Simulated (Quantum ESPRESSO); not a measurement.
## Magnetic state of NiI2 from several starts

Wanted: the moments of NiI2 and the energy of each order that was tried.

Calculated with Quantum ESPRESSO 7.5; PBE with U = 6 eV on Ni d (ortho-atomic projectors); plane waves with GBRV 1.5 PBE potentials, no spin-orbit coupling.

The database entry behind the starting cell differs from later determinations by our own check (c about 0.7 % short), so it need not match the best structure at ambient conditions.

### Step 1. The starting structure

The structure is trigonal, space group R-3m (No. 166). Conventional cell: a = 3.903 Å, b = 3.903 Å, c = 19.670 Å, α = 90.00°, β = 90.00°, γ = 120.00°. Nearest to Ni lie 6 I at 2.79 Å. Nearest to I lie 3 Ni at 2.79 Å. Farther neighbours and most contacts between anions are not listed.

The cell comes from the Crystallography Open Database.

### Step 2. Run 1, typed as ferro +

The signs are those of the starting moments on the seeded atoms, the atoms that are given a moment.

Contents of pw.in:

```
&CONTROL
  calculation = 'scf'
  prefix = 'pwscf'
  outdir = './tmp'
  pseudo_dir = './pseudo'
  disk_io = 'nowf'
/
&SYSTEM
  ibrav = 0
  celldm(1) = 8
  nat = 3
  ntyp = 2
  ecutwfc = 40
  ecutrho = 280
  nbnd = 25
  occupations = 'smearing'
  smearing = 'fd'
  degauss = 0.00367493
  nspin = 2
  starting_magnetization(1) = 0.1111
  starting_magnetization(2) = 0
/
&ELECTRONS
  conv_thr = 6d-09
  electron_maxstep = 150
  mixing_beta = 0.3
/
ATOMIC_SPECIES
Ni     58.6934 ni_pbe_v1.4.uspp.F.UPF
I     126.9045 i_pbe_v1.uspp.F.UPF
CELL_PARAMETERS alat
   0.4609750665259    0.2661440787429    1.5487880363157
  -0.4609750665259    0.2661440787429    1.5487880363157
   0.0000000000000   -0.5322881574857    1.5487880363157
ATOMIC_POSITIONS crystal
Ni      0.0000000000    0.0000000000    0.0000000000
I       0.2500000000    0.2500000000    0.2500000000
I       0.7500000000    0.7500000000    0.7500000000
K_POINTS automatic
8 8 8 0 0 0
HUBBARD {ortho-atomic}
U Ni-3d 6.0000
```

Run with:

```
$ OMP_NUM_THREADS=1 mpirun -n 4 pw.x -nk 4 -in pw.in > pw.out
```

Output:

```text
Program PWSCF v.7.5 starts

     Message from routine setup:
     using ibrav=0 with symmetry is DISCOURAGED, use correct ibrav instead

     K-points division:     npool     =       4
     Subspace diagonalization in iterative solution of the eigenvalue problem:

     G-vector sticks info
     --------------------
     sticks:   dense  smooth     PW     G-vecs:    dense   smooth      PW
     Sum        2061    1177    381                46223    19963    3701

     Using Slab Decomposition

     bravais-lattice index     =            0
     lattice parameter (alat)  =       8.0000  a.u.
     unit-cell volume          =     583.7239 (a.u.)^3
     number of atoms/cell      =            3
     number of atomic types    =            2
     number of electrons       =        32.00
     number of Kohn-Sham states=           25
     kinetic-energy cutoff     =      40.0000  Ry
     charge density cutoff     =     280.0000  Ry
     scf convergence threshold =      6.0E-09
     mixing beta               =       0.3000
     number of iterations used =            8  plain     mixing
     Exchange-correlation= SLA  PW   PBE  PBE
                           (   1   4   3   4   0   0   0)
     Hubbard projectors: ortho-atomic
     Hubbard parameters of DFT+U (Dudarev formulation) in eV:
     U(Ni-3d) =  6.0000

     Internal variables: lda_plus_u =T, lda_plus_u_kind = 0

     Internal variables: orbital_resolved =F, hub_pot_fix =F, apply_U = F

     celldm(1)=   8.000000  celldm(2)=   0.000000  celldm(3)=   0.000000
     celldm(4)=   0.000000  celldm(5)=   0.000000  celldm(6)=   0.000000

     crystal axes: (cart. coord. in units of alat)
               a(1) = (   0.460975   0.266144   1.548788 )
               a(2) = (  -0.460975   0.266144   1.548788 )
               a(3) = (   0.000000  -0.532288   1.548788 )

     reciprocal axes: (cart. coord. in units 2 pi/alat)
               b(1) = (  1.084657  0.626227  0.215222 )
               b(2) = ( -1.084657  0.626227  0.215222 )
               b(3) = (  0.000000 -1.252454  0.215222 )

     PseudoPot. # 1 for Ni read from file:
     ni_pbe_v1.4.uspp.F.UPF
     Pseudo is Ultrasoft + core correction, Zval = 18.0
     Generated by new atomic code, or converted to UPF format
     Using radial grid of  865 points,  6 beta functions with:
                l(1) =   0
                l(2) =   0
                l(3) =   1
                l(4) =   1
                l(5) =   2
                l(6) =   2
     Q(r) pseudized with 10 coefficients,  rinner =    0.980   0.980   0.980
                                                       0.980   0.980

     PseudoPot. # 2 for I  read from file:
     i_pbe_v1.uspp.F.UPF
     Pseudo is Ultrasoft + core correction, Zval =  7.0
     Generated by new atomic code, or converted to UPF format
     Using radial grid of  893 points,  6 beta functions with:
                l(1) =   0
                l(2) =   0
                l(3) =   1
                l(4) =   1
                l(5) =   2
                l(6) =   2
     Q(r) pseudized with  8 coefficients,  rinner =    1.500   1.500   1.500
                                                       1.500   1.500

     atomic species   valence    mass     pseudopotential
     Ni               18.00    58.69340     Ni( 1.00)
     I                 7.00   126.90450     I ( 1.00)

     Starting magnetic structure
     atomic species   magnetization
     Ni              0.111
     I               0.000

     12 Sym. Ops., with inversion, found

   Cartesian axes

     site n.     atom                  positions (alat units)
         1        Ni     tau(   1) = (   0.0000000   0.0000000   0.0000000  )
         2        I      tau(   2) = (   0.0000000   0.0000000   1.1615910  )
         3        I      tau(   3) = (   0.0000000   0.0000000   3.4847731  )

     number of k points=    65  Fermi-Dirac smearing, width (Ry)=  0.0037
                       cart. coord. in units 2pi/alat
        k(    1) = (   0.0000000   0.0000000   0.0000000), wk =   0.0019531
        k(    2) = (   0.0000000  -0.1565568   0.0269028), wk =   0.0117188
        k(    3) = (   0.0000000  -0.3131136   0.0538055), wk =   0.0117188
        k(    4) = (   0.0000000  -0.4696704   0.0807083), wk =   0.0117188
        k(    5) = (  -0.0000000   0.6262272  -0.1076110), wk =   0.0058594
        [... 60 further k-points ...]

     Dense  grid:    46223 G-vectors     FFT dimensions: (  72,  72,  72)

     Smooth grid:    19963 G-vectors     FFT dimensions: (  54,  54,  54)

     Check: negative core charge=   -0.000003
     Generating pointlists ...
     new r_m :   0.2715 (alat units)  2.1721 (a.u.) for type    1
     new r_m :   0.2715 (alat units)  2.1721 (a.u.) for type    2

     Initial potential from superposition of free atoms

     starting charge      29.9998, renormalised to      32.0000

     STARTING HUBBARD OCCUPATIONS:

     =================== HUBBARD OCCUPATIONS ===================
     ------------------------ ATOM    1 ------------------------
     Tr[ns(  1)] (up, down, total) =   5.00000  3.00000  8.00000
     Atomic magnetic moment for atom   1 =   2.00000
     [... lines left out ...]
     Number of occupied Hubbard levels =    8.0000

     Atomic wfc used for Hubbard projectors are orthogonalized

     Starting wfcs are   21 randomized atomic wfcs +    4 random wfcs

     Self-consistent Calculation

     iteration #  1     ecut=    40.00 Ry     beta= 0.30
     Davidson diagonalization with overlap
     ethr =  1.00E-02,  avg # of iterations =  6.4

     =================== HUBBARD OCCUPATIONS ===================
     ------------------------ ATOM    1 ------------------------
     Tr[ns(  1)] (up, down, total) =   3.43381  0.43911  3.87292
     Atomic magnetic moment for atom   1 =   2.99469
     [... lines left out ...]
     Number of occupied Hubbard levels =    3.8729

     total energy              =    -465.75975958 Ry
     estimated scf accuracy    <      25.09333744 Ry

     total magnetization       =     3.36 Bohr mag/cell
     absolute magnetization    =     3.45 Bohr mag/cell

     iteration #  2     ecut=    40.00 Ry     beta= 0.30
     Davidson diagonalization with overlap
     ethr =  1.00E-02,  avg # of iterations =  3.0

     total energy              =    -473.22643069 Ry
     estimated scf accuracy    <      18.73756955 Ry

     total magnetization       =     0.10 Bohr mag/cell
     absolute magnetization    =     0.22 Bohr mag/cell

     iteration #  3     ecut=    40.00 Ry     beta= 0.30
     Davidson diagonalization with overlap
     ethr =  1.00E-02,  avg # of iterations =  2.0

     total energy              =    -473.74962566 Ry
     estimated scf accuracy    <       3.69287843 Ry

     total magnetization       =     0.63 Bohr mag/cell
     absolute magnetization    =     0.63 Bohr mag/cell

     [... further iterations left out ...]

     iteration # 15     ecut=    40.00 Ry     beta= 0.30
     Davidson diagonalization with overlap
     ethr =  2.22E-09,  avg # of iterations =  2.0

     total energy              =    -474.47771726 Ry
     estimated scf accuracy    <       0.00000032 Ry

     total magnetization       =     2.00 Bohr mag/cell
     absolute magnetization    =     2.06 Bohr mag/cell

     iteration # 16     ecut=    40.00 Ry     beta= 0.30
     Davidson diagonalization with overlap
     ethr =  9.89E-10,  avg # of iterations =  2.0

     total energy              =    -474.47771795 Ry
     estimated scf accuracy    <       0.00000009 Ry

     total magnetization       =     2.00 Bohr mag/cell
     absolute magnetization    =     2.06 Bohr mag/cell

     iteration # 17     ecut=    40.00 Ry     beta= 0.30
     Davidson diagonalization with overlap
     ethr =  2.75E-10,  avg # of iterations =  2.0

     total energy              =    -474.47771838 Ry
     estimated scf accuracy    <       0.00000002 Ry

     total magnetization       =     2.00 Bohr mag/cell
     absolute magnetization    =     2.06 Bohr mag/cell

     iteration # 18     ecut=    40.00 Ry     beta= 0.30
     Davidson diagonalization with overlap
     ethr =  4.89E-11,  avg # of iterations =  2.0

     Magnetic moment per site  (integrated on atomic sphere of radius R)
     atom   1 (R=0.272)  charge= 16.8227  magn=  1.5577
     atom   2 (R=0.272)  charge=  4.2891  magn=  0.1447
     atom   3 (R=0.272)  charge=  4.2891  magn=  0.1447

     End of self-consistent calculation

     =================== HUBBARD OCCUPATIONS ===================
     ------------------------ ATOM    1 ------------------------
     Tr[ns(  1)] (up, down, total) =   4.97391  3.42551  8.39941
     Atomic magnetic moment for atom   1 =   1.54840
     [... lines left out ...]
     Number of occupied Hubbard levels =    8.3994

     Number of k-points >= 100: set verbosity='high' to print the bands.

     the Fermi energy is     6.7091 ev

!    total energy              =    -474.47771871 Ry
     estimated scf accuracy    <          4.2E-09 Ry
     smearing contrib. (-TS)   =      -0.00000006 Ry
     internal energy E=F+TS    =    -474.47771865 Ry

     The total energy is F=E-TS. E is the sum of the following terms:
     one-electron contribution =    -377.57396929 Ry
     hartree contribution      =     200.01252129 Ry
     xc contribution           =    -132.38225189 Ry
     ewald contribution        =    -164.62508133 Ry
     Hubbard energy            =       0.09106257 Ry

     total magnetization       =     2.00 Bohr mag/cell
     absolute magnetization    =     2.06 Bohr mag/cell

     convergence has been achieved in  18 iterations

=------------------------------------------------------------------------------=
   JOB DONE.
=------------------------------------------------------------------------------=
```

It took 94 s on 4 MPI ranks of Intel Xeon Platinum 8559C (Emerald Rapids), shared host; peak memory 0.75 GiB; 6.3 min of CPU time.

Spin moment in the atom's sphere by atom:

| atom | spin moment in the atom's sphere (μB) |
| --- | --- |
| Ni1 | 1.56 |
| I2 | 0.14 |
| I3 | 0.14 |

This step gave:

- smearing term TS: 8.60e-7 eV
- magnetization: 2 μB
- absolute magnetization: 2.059 μB
- final state: ferromagnetic

Spin density in the ac plane of the conventional cell at fractional y = 0.000, with atoms of Ni and I within 0.2 Å of it.

Ten even steps from '_' (0.0 e/Å³) to '@' (2.2 e/Å³), each cell a mean:
```
++--____________________..==
____________________________
____________________________
____________________________
____________________________
____________________________
____________________________
____________________________
____________________________
____________________________
____________________________
____________________________
____________________________
____________________________
____________________________
____________________________
____________________________
____________________________
____________________________
____________________________
____________________________
____________________________
____________________________
@@++..__________________::%%
```
Columns run along a (3.9 Å), rows up along c (19.7 Å), edges of the conventional cell, whose origin can differ from the input's. Atoms in or near the plane, at fractional coordinates: Ni at (0.00, 0.00), I at (0.00, 0.25), I at (0.00, 0.75).

Valence density in the ac plane of the conventional cell at fractional y = 0.000, with atoms of Ni and I within 0.2 Å of it. It is the smooth field of the valence electrons, not physical close to the nuclei.

Ten steps, logarithmic in the rise over the least value, from '0' (0 e/Å³) to '9' (22 e/Å³), each cell a mean:
```
97411111111258
11111112111111
00001111110000
00000000000000
22110000000112
32221100012223
32221100012222
11111111111111
00000111110000
00001122211000
00001111110000
00000000000000
00000000000000
00001112111000
00001122211000
00000111110000
22111111111122
32222100012223
32221000012222
11100000000111
00000000000000
00001112111000
11111111111111
98521000011369
```
Columns run along a (3.9 Å), rows up along c (19.7 Å), edges of the conventional cell, whose origin can differ from the input's. Atoms in or near the plane, at fractional coordinates: Ni at (0.00, 0.00), I at (0.00, 0.25), I at (0.00, 0.75).

(Part 1 of 2 ends here.)

[Logs and program files are shortened in this print: banners, set-up blocks, solver, clock and traceback lines can be left out without a mark of their own.]

[Logs are printed without paths, hosts, clocks, repeated set-up lines and the standing remarks that a program may print on its own settings, such as how far it seeks lower states.]

[Hosts, paths, dates, database ids (printed as entryN), source tags and the programs' standing remarks are cut or masked in the printed files.]

[Where a cell is said to come from a database of computed structures, the database is the Materials Project.]
